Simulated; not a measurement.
## Quasiparticle gap of GeS (Pnma)

Aim: the quasiparticle gap of GeS (Pnma), starting from PBE.

Main program and level: unnamed code; PBE, then G0W0 on it, plane waves, PAW.

**Experimental background.**

- Gap 1.78 eV: optical gap: neutral exciton X, direct transition at Gamma, polarized along armchair; exciton binding not added; photoluminescence and reflectance contrast; 5 K; bulk crystal (“Anisotropic Optical and Vibrational Properties of GeS”, 2021, pmc:8624986).

- Gap 1.778 eV: optical gap: free neutral exciton (X) energy extrapolated to 0 K, armchair polarized, from PL; temperature-dependent photoluminescence, O'Donnell fit; 0 K; bulk crystal (about 50 nm thick flake encapsulated in h-BN) (“Optical properties of orthorhombic germanium sulfide: Unveiling the Anisotropic Nature of Wannier Exciton”, 2023, arxiv:2305.00174).

## Step 1: The structure

The structure is orthorhombic, space group Pnma (No. 62). The conventional cell has a = 10.481 Å, b = 3.646 Å, c = 4.299 Å, α = 90.00°, β = 90.00°, γ = 90.00°. Nearest to Ge lie 3 S at 2.44 to 2.45 Å. Nearest to S lie 3 Ge at 2.44 to 2.45 Å. Farther neighbours and most contacts between anions are not listed.

The cell and positions come from the Crystallography Open Database and are kept as given unless a step says otherwise. The default PAW set here is soft_2. Its files were made with PBE.

## Step 2: Bands along the symmetry lines

Levels along a band path and on the mesh show where this functional puts the band edges.

This step: DFT, PBE, plane waves, PAW.

input.yaml

```yaml
crystal:
  lattice:
    - [10.481, 0.0, 0.0]
    - [0.0, 3.646, 0.0]
    - [0.0, 0.0, 4.299]
  atoms:
    - { symbol: Ge, position: [0.1221, 0.25, 0.1277] }
    - { symbol: Ge, position: [0.3779, 0.75, 0.6277] }
    - { symbol: Ge, position: [0.6221, 0.25, 0.3723] }
    - { symbol: Ge, position: [0.8779, 0.75, 0.8723] }
    - { symbol: S, position: [0.8495, 0.25, 0.5023] }
    - { symbol: S, position: [0.6505, 0.75, 0.0023] }
    - { symbol: S, position: [0.3495, 0.25, 0.9977] }
    - { symbol: S, position: [0.1505, 0.75, 0.4977] }
kpoints:
  mp_grid: { grid: [2, 6, 6] }
  band_path:
    path:
      - [[0.0, 0.0, 0.0], [0.5, 0.0, 0.0], [0.5, 0.5, 0.0], [0.0, 0.5, 0.0], [0.0, 0.0, 0.0], [0.0, 0.0, 0.5], [0.5, 0.0, 0.5], [0.5, 0.5, 0.5], [0.0, 0.5, 0.5], [0.0, 0.0, 0.5]]
      - [[0.5, 0.0, 0.0], [0.5, 0.0, 0.5]]
      - [[0.0, 0.5, 0.0], [0.0, 0.5, 0.5]]
      - [[0.5, 0.5, 0.0], [0.5, 0.5, 0.5]]
    npoints: 10
hamiltonian:
  xc: pbe
scf:
  occupations: { method: fermi_dirac, width: 0.02 }
  n_extra_bands: 6
output:
  eigenvalues: true
  write_density: true
  write_potential: true
  elf: true
  volumetric_format: npy
```

Command:

```sh
dft run input.yaml --threads 2 --pin off --max-ram 92160MiB --backend cuda --events-out ev --progress --plain --runs-dir out --devices 1 --max-vram 13GiB  # rebuilt from the run's record
```

Numbers of over 12 decimals in the logs are rounded to 6 here.

Log:

```text
scf.n_extra_bands = 6 over 40 filled bands (N_el = 80.0): the run solves 46 bands
GPUs: using 1 of 1 available (devices: 1).
Engine: dft, x86_64-unknown-linux-gnu
Pseudopotentials: kind: paw
Pseudopotential: Ge, paw, valence charge 14, recommended cutoff 420 eV (normal), Ge.paw
Pseudopotential: S, paw, valence charge 6, recommended cutoff 420 eV (normal), S.paw
Functional definition: PBE
  parameter kappa = 0.804
  parameter beta = 0.066725
  exchange = pbe_x(kappa = kappa, mu = beta*pi^2/3)
  correlation = pbe_c(beta = beta)
device memory: the entry about to start is reckoned to put 2.9 GiB on a device that reports 73.7 GiB free (of which the cap on the GPU budget leaves the run 13.0 GiB)
GPU FFT provider: cuFFT
GPU libraries: cuBLAS 13.8.2, cuFFT 12.4.0, cuSOLVER 12.3.4
Crystal: 8 atoms, lattice volume = 164.281 Å³
Basis set: ecut = 420 eV, 3225 PW (Γ)
Bands: 46, of which v1, the nominal top of the filled ones, is band 40 counted from 1 (39 counted from 0)
Symmetry: 8 space group operations
Space group: Pnma (ITA 62), of the structure as read, at distance tolerance 5.5e-5 Å
k-points: 32 of 72
Non-local potential: Ge, projectors of the file, l = 0: 2, l = 1: 2, l = 2: 3, l = 3: 1
Non-local potential: S, projectors of the file, l = 0: 2, l = 1: 2, l = 2: 2
PAW form: soft (Blöchl's): semilocal exchange-correlation on the pseudo side does not see the compensation charge
PAW one-centre angular grid: Ge, 590 points (default); XC on 64 Gauss nodes
PAW one-centre angular grid: S, 110 points (default); XC on 64 Gauss nodes
Initial density: superposition of atomic densities (neutral atoms: chi_scale 0, normalization atom), corrected by the library's trained network
Initial wavefunctions: pseudopotential atomic-orbital guess
GPU buffer pool allocated for 54000 grid points (all kernels)
GPU transforms: local potential and band sums: pruned to the plane-wave sphere, on 72×25×30
Functional: x = pbe(κ = 0.804, μ = 0.219515), c = pbe(β = 0.066725)
SCF iter   1: F=—  HF=-20790.246633 eV  |F-HF|=—  |Δ(HF+E_count)|=         —  Δρ=1.80e-3  dr2=8.89e-3  ethr=1.77e-3  ⟨swp⟩=6.8  Hψ=5686  notcnv=0
preconditioner: auto → Resta (q_TF=auto, 2.420 Å⁻¹)  ε∞=3.1  [insulator: Δε(μ)=1.106 eV  Ē_g=17.895 eV  σ=0.020 eV  W_gap=1.00  n_scr=44 (ndim 8)  ℏωp=25.9 eV  f_vac=0.000  D(μ)=0.00/eV (n_scr^D=0)  ε∞_Penn≈3.1]
SCF iter   2: F=—  HF=-20790.243425 eV  |F-HF|=—  |Δ(HF+E_count)|=   3.21e-3  Δρ=7.71e-4  dr2=9.42e-4  ethr=1.11e-5  ⟨swp⟩=2.3  Hψ=2276  notcnv=0  defer=32
SCF iter   3: F=—  HF=-20790.243792 eV  |F-HF|=—  |Δ(HF+E_count)|=   3.67e-4  Δρ=2.79e-4  dr2=9.20e-5  ethr=1.18e-6  ⟨swp⟩=2.6  Hψ=2384  notcnv=0  defer=32
SCF iter   4: F=—  HF=-20790.243893 eV  |F-HF|=—  |Δ(HF+E_count)|=   1.01e-4  Δρ=8.27e-5  dr2=8.40e-6  ethr=1.15e-7  ⟨swp⟩=2.0  Hψ=2720  notcnv=0  defer=32
SCF iter   5: F=—  HF=-20790.243895 eV  |F-HF|=—  |Δ(HF+E_count)|=   2.21e-6  Δρ=2.35e-5  dr2=8.06e-7  ethr=1.05e-8  ⟨swp⟩=2.0  Hψ=2720  notcnv=0  defer=32
SCF iter   6: F=-20790.243896 eV  HF=-20790.243896 eV  |F-HF|=9.87e-8  |Δ(HF+E_count)|=   6.71e-7  Δρ=7.34e-6  dr2=6.44e-8  ethr=1.25e-10  ⟨swp⟩=7.9  Hψ=4484  notcnv=0
SCF 1 converged in 6 iterations: F = -20790.243896 eV  dr2 = 6.44e-8
  greatest PAW one-centre occupation: 0.998 electrons in one spin orbital (limit 2), on the Ge atom at site 3 (counted from 0), in its partial waves of l = 2
device memory: the entry about to start is reckoned to put 2.0 GiB on a device that reports 76.5 GiB free (of which the cap on the GPU budget leaves the run 13.0 GiB)
NSCF: frozen V_eff on 124 k-points
SCF converged after 6 iterations
Free energy (F): -20790.243896 eV
Harris-Foulkes:  -20790.243896 eV  (|F-HF|=9.87e-8)
Internal energy: -20790.243896 eV  (E = F + TS)
E sigma→0 (E₀):  -20790.243896 eV
Fermi energy:    8.135246 eV
--- Per-component energies (eV) ---
  E_band       = -599.318769
  E_kinetic    = 865.627913
  E_local      = -10258.203741  (includes V_loc(G=0)·N_el)
  E_nonlocal   = 1772.310993
  E_hartree    = 4431.901900
  E_xc         = -689.977206
  E_vxc        = -606.312579  (∫ρ·V_xc dr)
  E_paw        = -10461.828562  (= ΣΔE_a)
  E_vpaw       = -1236.544266  (= ΣTr[D̂ρ^β])
  E_aug_tail   = 0.001344  (compensation charges beyond the density's cutoff)
  E_ewald      = -6450.076537
  E_smearing   = -0.000000  (= −TS)
  E_closure    = 0.000000  (closes the sum)
  Σ components = -20790.243896   (vs F -20790.243896, Δ=0.00e0)
--- Band table (eV; the first three rows and the last of 32) ---
  k-point 0: bands = [... 36 lower, 5.9018, 6.7191, 6.7272, 7.5678, 8.6943, 10.1432, 10.3491, 10.6185, ... 2 higher]
  k-point 1: bands = [... 36 lower, 5.9876, 6.2600, 7.1549, 7.4597, 8.8337, 9.9540, 10.3707, 10.4353, ... 2 higher]
  k-point 2: bands = [... 36 lower, 5.9744, 7.1021, 7.1693, 7.5414, 9.1554, 9.4744, 9.6899, 10.1499, ... 2 higher]
  k-point 31: bands = [... 36 lower, 6.1320, 6.1320, 6.1320, 6.1320, 10.4098, 10.4098, 10.4098, 10.4098, ... 2 higher]
```

Run time: 7.4 s. Hardware: 1 × NVIDIA H100 80GB HBM3 (shared by 6 runs) with 2 threads of AMD EPYC 7R13 (Zen 3), shared host; peak memory 1 GiB; 4.5 s of CPU time.

The column dr2 measures how far the density is from self-consistency, as an energy; F and HF (Harris–Foulkes) agree once it is small.

Numbers from this step:

```yaml
filled_bands: 40
gap: 1.123 eV
valence_top_at: k = (0.000, 0.000, 0.300)
conduction_bottom_at: Γ
least_direct_gap: 1.126 eV
```

Over mesh and path the gap is 1.123 eV, from k = (0.000, 0.000, 0.300) to k = Γ. The least direct gap found is 1.126 eV, at k = Γ. On the 2×6×6 mesh alone the same run gives 1.126 eV, so that mesh misses an edge of PBE: 1.126 − 1.123 = +0.003 eV.

Electronic bands along the path, in eV, zero at the top of the highest nominally filled band:

```csv
point,band 37,band 38,band 39,band 40,band 41,band 42,band 43,band 44
Γ,-1.67,-0.85,-0.84,0.00,1.12,2.57,2.78,3.05
halfway,-1.74,-1.44,-0.68,-0.10,1.77,2.47,2.62,2.93
X,-1.91,-1.91,-0.37,-0.37,2.41,2.41,2.62,2.62
halfway,-1.72,-1.72,-0.45,-0.45,1.86,1.86,2.93,2.93
S,-1.48,-1.48,-1.48,-1.48,1.83,1.83,1.83,1.83
halfway,-1.48,-1.48,-1.30,-1.30,1.68,1.68,1.72,1.72
Y,-1.45,-1.45,-1.11,-1.11,1.56,1.56,1.59,1.59
halfway,-1.86,-0.80,-0.59,-0.34,1.54,1.58,2.35,2.99
Γ,-1.67,-0.85,-0.84,0.00,1.12,2.57,2.78,3.05
halfway,-1.62,-1.04,-0.26,-0.09,1.52,1.90,2.45,2.79
Z,-0.96,-0.96,-0.19,-0.19,1.73,1.73,2.60,2.60
halfway,-0.81,-0.81,-0.20,-0.20,1.71,1.71,2.52,2.52
U,-0.73,-0.73,-0.22,-0.22,1.71,1.71,2.46,2.46
halfway,-1.48,-1.48,-1.17,-1.17,2.99,2.99,3.66,3.66
R,-1.44,-1.44,-1.44,-1.44,2.84,2.84,2.84,2.84
halfway,-1.88,-1.88,-1.32,-1.32,2.94,2.94,3.12,3.12
T,-2.18,-2.18,-1.38,-1.38,3.15,3.15,3.33,3.33
halfway,-1.51,-1.51,-0.68,-0.68,2.08,2.08,3.58,3.58
Z,-0.96,-0.96,-0.19,-0.19,1.73,1.73,2.60,2.60
jump to X,-1.91,-1.91,-0.37,-0.37,2.41,2.41,2.62,2.62
halfway,-1.17,-1.17,-0.63,-0.63,2.24,2.24,2.68,2.68
U,-0.73,-0.73,-0.22,-0.22,1.71,1.71,2.46,2.46
jump to Y,-1.45,-1.45,-1.11,-1.11,1.56,1.56,1.59,1.59
halfway,-2.11,-2.11,-0.89,-0.89,1.71,1.71,3.11,3.11
T,-2.18,-2.18,-1.38,-1.38,3.15,3.15,3.33,3.33
jump to S,-1.48,-1.48,-1.48,-1.48,1.83,1.83,1.83,1.83
```

Valence density in the ac plane at fractional y = 0.250, with atoms of Ge and S within 0.2 Å of it. It is the smooth field of the valence electrons, not physical close to the nuclei.

Values in e/Å³, 6 rows by 16 columns, each cell a mean:
```
 0  0  0  0  1  1  1  0  0  0  0  0  0  0  0  0
 0  0  0  0  0  0  0  0  0  0  0  0  0  1  0  0
 0  0  0  0  0  0  0  0  0  1  1  0  1  1  1  0
 0  0  0  0  0  0  0  0  0 11 17  1  1  1  1  0
 0  5  8  0  0  1  0  0  0  2  3  0  0  0  0  0
 0  8 13  1  1  1  1  0  0  0  0  0  0  0  0  0
```
Columns run along a (10.5 Å), rows up along c (4.3 Å). Atoms in or near the plane, at fractional coordinates: Ge at (0.12, 0.13), Ge at (0.62, 0.37), S at (0.85, 0.50), S at (0.35, 0.00).

ELF in the ac plane at fractional y = 0.250, with atoms of Ge and S within 0.2 Å of it. It is the smooth field of the valence electrons, not physical close to the nuclei.

Ten even steps from '_' (0.02) to '@' (0.90), each cell a mean:
```
++####++++====%%%%++::**@@##::__________________________..
..++****==::::**%%%%%%%%##==..______________..::----..____
____....______::++####**==..____......____..==######++--__
________________..----::..____--****++--::==##%%%%%%%%**::
____________________________::####**++====**%%##::--%%%%++
..____......______________..==##**::..::==**@@##..::%%@@**
__..::::::::..______..____..==**==______--++%%@@##%%@@@@==
::------::::....--++****--..::++==..__..::--**%%@@@@@@**::
==++::____::--++##@@@@@@%%==..::----::::::..::==****==::..
**++::____::==##@@%%##@@@@##::..::::::::..______....____::
##**==....--++%%@@--__++@@%%--____......________________::
```
Columns run along a (10.5 Å), rows up along c (4.3 Å). Atoms in or near the plane, at fractional coordinates: Ge at (0.12, 0.13), Ge at (0.62, 0.37), S at (0.85, 0.50), S at (0.35, 0.00).

## Step 3: The quasiparticle correction

G0W0 replaces the xc potential by a self-energy built once from the orbitals of the start. Levels are corrected in the window of bands that the input names, at points of the mesh.

This step: G0W0 on PBE, plane waves, PAW.

input.yaml, the sections that differ from step 2:

```yaml
kpoints:
  mp_grid: { grid: [2, 4, 4] }
scf:
  occupations: { method: fixed }
gw:
  n_empty_bands: 1055
  ecut_chi: 200.0
  qp_bands: [v2, c2]
  qp_kpoints: band_edges
  screening: { model: contour_deformation }
# crystal, hamiltonian: as in step 2
# output: removed
```

Log:

```text
GPUs: using 1 of 1 available (devices: 1).
[...]
GPU FFT provider: cuFFT
GPU libraries: cuBLAS 13.8.2, cuFFT 12.4.0, cuSOLVER 12.3.4
Crystal: 8 atoms, lattice volume = 164.281 Å³
Basis set: ecut = 420 eV, 3225 PW (Γ)
Bands: 48, of which v1, the nominal top of the filled ones, is band 40 counted from 1 (39 counted from 0)
Symmetry: 8 space group operations
[...]
k-points: 18 of 32
[...]
GPU buffer pool allocated for 54000 grid points (all kernels)
[...]
SCF iter   1: F=—  HF=-20790.263277 eV  |F-HF|=—  |Δ(HF+E_count)|=         —  Δρ=1.66e-3  dr2=7.45e-3  ethr=1.77e-3  ⟨swp⟩=4.9  Hψ=2842  notcnv=0  defer=91
[...]
SCF iter   6: F=-20790.260888 eV  HF=-20790.260888 eV  |F-HF|=8.83e-8  |Δ(HF+E_count)|=   5.79e-7  Δρ=7.03e-6  dr2=5.69e-8  ethr=1.25e-10  ⟨swp⟩=8.8  Hψ=2925  notcnv=0
SCF 1 converged in 6 iterations: F = -20790.260888 eV  dr2 = 5.69e-8
[...]
NSCF: frozen V_eff on 18 k-points
the band table was solved once the SCF had ended and its energy, with any forces and stress, was formed, with the checks that follow a solve (3110 applications of the Hamiltonian). They found nothing against the state; the energy, forces and stress were not computed again (output.eigenvalues in the input reference)
[...]
G₀W₀ screening: q 1/18
[... further progress lines ...]
SCF converged after 6 iterations
Free energy (F): -20790.260888 eV
[...]
Internal energy: -20790.260888 eV  (E = F + TS)
E sigma→0 (E₀):  -20790.260888 eV
Fermi energy:    7.566036 eV
[...]
--- Band table (eV; the first three rows and the last of 18) ---
  k-point 0: bands = [... 36 lower, 5.9035, 6.7165, 6.7253, 7.5660, 8.6927, 10.1448, 10.3521, 10.6213, ... 4 higher]
  k-point 1: bands = [... 36 lower, 5.9501, 6.5244, 7.3105, 7.4823, 9.0925, 9.4677, 10.0258, 10.3660, ... 4 higher]
  k-point 2: bands = [... 36 lower, 6.6146, 6.6146, 7.3829, 7.3829, 9.3024, 9.3024, 10.1717, 10.1717, ... 4 higher]
  k-point 17: bands = [... 36 lower, 6.1299, 6.1299, 6.1299, 6.1299, 10.4090, 10.4090, 10.4090, 10.4090, ... 4 higher]
--- G₀W₀: contour deformation, 7 samples at zero and on the imaginary axis and 1 off it, 32 q-points, 1055 empty bands' worth ---
  eigenvalues of the whole cell's RPA ε∞ on this k-mesh (on a slab, of 1 + 4πα/V) = 11.0501, 11.5746, 16.0205; static W/v taken at q = 0 is 0.080524
  bands read: the sum over 1095 bands ends inside a degenerate multiplet in 14 slots, whose members it reads at an even weight; the widest, k=15: bands 1093 to 1096 (counted from 1) at 3/4 each
  gw.qp_kpoints: band_edges: 10 of 18 stored k-points solved, in 1 pass; an edge of the gap read off the rows below is read off those points alone
    valence top: of the k-points left out ik 10 came nearest to being solved in a further pass, in band 40 (counted from 1, as in the quasiparticle table): it holds the edge there only if its correction is more favourable than any solved in that band by at least 0.579 eV; those differ by 0.127 eV
    conduction bottom: of the k-points left out ik 7 came nearest to being solved in a further pass, in band 42 (counted from 1, as in the quasiparticle table): it holds the edge there only if its correction is more favourable than any solved in that band by at least 0.575 eV; those differ by 0.054 eV
    ik  band        ε_KS         Σx   Σc(E_QP)       V_xc       Z   E_QP_lin       E_QP  E_QP is
     0    39      6.7253   -16.7438     1.5839   -14.5697  0.7379     6.1276     6.1352  root
     0    40      7.5660   -17.0006     1.0016   -15.4705  0.7473     7.0334     7.0376  root
     0    41      8.6927    -8.5104    -3.7178   -12.1730  0.7741     8.6375     8.6375  root
     0    42     10.1448    -7.7734    -4.2247   -11.9632  0.7651    10.1099    10.1099  root
     1    39      7.3105   -16.8323     0.9719   -15.3388  0.7477     6.7847     6.7889  root
     1    40      7.4823   -17.0280     0.9059   -15.5942  0.7483     6.9503     6.9544  root
     1    41      9.0925    -8.4534    -3.8853   -12.3172  0.7714     9.0710     9.0710  root
     1    42      9.4677    -9.1418    -4.0552   -13.1848  0.7716     9.4556     9.4556  root
     2    39      7.3829   -16.3642     0.5150   -15.3674  0.7544     6.8979     6.9011  root
     2    40      7.3829   -16.3642     0.5150   -15.3674  0.7544     6.8979     6.9011  root
     2    41      9.3024    -9.5743    -3.8394   -13.3753  0.7695     9.2639     9.2639  root
     2    42      9.3024    -9.5743    -3.8394   -13.3753  0.7695     9.2639     9.2639  root
     3    39      6.9774   -16.2723     1.1510   -14.5368  0.7466     6.3868     6.3930  root
     3    40      7.2252   -16.7428     0.9243   -15.2478  0.7502     6.6495     6.6545  root
     3    41      9.1132    -8.4109    -3.8606   -12.2199  0.7717     9.0616     9.0615  root
     3    42      9.1524    -8.5000    -3.9512   -12.4250  0.7716     9.1262     9.1261  root
     4    39      6.7962   -16.3693     1.2381   -14.5445  0.7447     6.2032     6.2096  root
     4    40      7.0437   -16.5089     1.0839   -14.8505  0.7481     6.4636     6.4692  root
     4    41      9.0827    -9.1098    -3.8837   -12.9766  0.7717     9.0658     9.0658  root
     4    42      9.7581    -8.2180    -4.0800   -12.2875  0.7669     9.7477     9.7477  root
     6    39      6.4590   -16.1717     1.2409   -14.3482  0.7442     5.8698     5.8764  root
     6    40      6.4590   -16.1717     1.2409   -14.3482  0.7442     5.8698     5.8764  root
     6    41      9.1265    -8.0841    -3.8256   -11.8454  0.7731     9.0622     9.0621  root
     6    42      9.1265    -8.0841    -3.8256   -11.8454  0.7731     9.0622     9.0621  root
     9    39      7.2042   -16.9458     1.2484   -15.1459  0.7435     6.6475     6.6528  root
     9    40      7.2042   -16.9458     1.2484   -15.1459  0.7435     6.6475     6.6528  root
     9    41      9.9830    -7.8415    -4.2110   -12.0202  0.7676     9.9507     9.9507  root
     9    42      9.9830    -7.8415    -4.2110   -12.0202  0.7676     9.9507     9.9507  root
    11    39      7.3537   -16.5039     0.5364   -15.4757  0.7543     6.8586     6.8620  root
    11    40      7.3537   -16.5039     0.5364   -15.4757  0.7543     6.8586     6.8620  root
    11    41      9.2816    -9.5052    -3.8030   -13.2837  0.7685     9.2570     9.2570  root
    11    42      9.2816    -9.5052    -3.8030   -13.2837  0.7685     9.2570     9.2570  root
    12    39      7.1238   -16.7022     1.1011   -15.0361  0.7473     6.5535     6.5587  root
    12    40      7.1238   -16.7022     1.1011   -15.0361  0.7473     6.5535     6.5587  root
    12    41      9.4328    -8.9026    -3.9192   -12.7979  0.7671     9.4090     9.4089  root
    12    42      9.4328    -8.9026    -3.9192   -12.7979  0.7671     9.4090     9.4089  root
    15    39      6.0847   -15.8776     1.3362   -13.9329  0.7418     5.4683     5.4762  root
    15    40      6.0847   -15.8776     1.3362   -13.9329  0.7418     5.4683     5.4762  root
    15    41      9.4021    -9.1269    -3.9263   -13.0221  0.7679     9.3710     9.3709  root
    15    42      9.4021    -9.1269    -3.9263   -13.0221  0.7679     9.3710     9.3709  root
```

Run time: 69 s. Hardware: 1 × NVIDIA H100 80GB HBM3 (shared by 6 runs) with 2 threads; peak memory 5.1 GiB.

Numbers from this step:

| Property | Result |
| --- | --- |
| bands summed | 1095 |
| RPA ε∞ on this mesh (eigenvalues) | 11.05, 11.57, 16.02 |
| plane waves in the screening matrix | 1057 |
| q-points in the mesh | 32 |
| G0W0 gap over the corrected points | 1.600 eV |
| k of the valence top | 0, 0, 0 |
| k of the conduction bottom | 0, 0, 0 |
| starting gap on the mesh | 1.127 eV |
| Z at the valence top | 0.7473 |
| Z at the conduction bottom | 0.7741 |
| least direct G0W0 gap over the corrected points | 1.600 eV |

Over 10 of 18 irreducible mesh points the G0W0 gap is 1.600 eV, direct, at k = Γ. The PBE gap of this run on the mesh is 1.127 eV. The two states that bound the G0W0 gap lie that far apart at the start, so the correction of the gap is 1.600 − 1.127 = +0.473 eV. The start of this run differs from the step before in mesh (2×6×6 and 2×4×4).

Labels follow the order of the start: v1 is the top filled band, c1 the lowest empty one; levels that stay degenerate share a row, the window can cut a multiplet, doubted levels are not marked in this list, bands outside the window were not corrected, and the list may be a part of the corrected levels. Levels before and after the correction, in eV, zero at the valence-band top of each column:

```csv
,conduction bottom,valence top
Kohn-Sham,1.13,0.00
G0W0,1.60,0.00
```

```csv
,level,occupation,energy (eV)
Kohn-Sham,Γ v2,2,-0.841
Kohn-Sham,Γ v1,2,0.000
Kohn-Sham,Γ c1,0,1.127
Kohn-Sham,Γ c2,0,2.579
G0W0,Γ v2,2,-0.902
G0W0,Γ v1,2,0.000
G0W0,Γ c1,0,1.600
G0W0,Γ c2,0,3.072
```

The parts of the quasiparticle energy for the two states that bound the G0W0 gap, in eV on the run's own scale (QP = start + Σx + Σc − Vxc, with Σc at the quasiparticle energy):

```csv
edge,k,band,start,Σx,Σc,Vxc,Z,QP
valence top,Γ,40,7.566,−17.001,1.002,−15.470,0.747,7.038
conduction bottom,Γ,41,8.693,−8.510,−3.718,−12.173,0.774,8.637
```

[end of part 1 of 2]

[Paths, hosts, dates, memory and timing lines, banners, echoed tables and standing remarks are left out of the program output.]

[Logs are printed without paths, hosts, clocks, repeated set-up lines and the standing remarks that a program may print on its own settings, such as how far it seeks lower states.]

[Runs of the session that timed out or met a known fault of the program may be left out.]

[Cells called generated may have been cut or substituted from an entry of the Crystallography Open Database or the Materials Project.]

[Hosts, paths, dates, database ids (printed as entryN), source tags and the programs' standing remarks are cut or masked in the printed files.]

[Where an RPA ε∞ is given, it is that of the G0W0 mesh and is not shown converged in it. Names of k-points follow the symmetry that the program found, which can be lower than the space group named. Band edges on a path are those of the sampled points; other points can move an edge, and change direct to indirect where valleys lie close.]

[Hybrid gaps are those of their k-mesh and are not shown converged in it.]
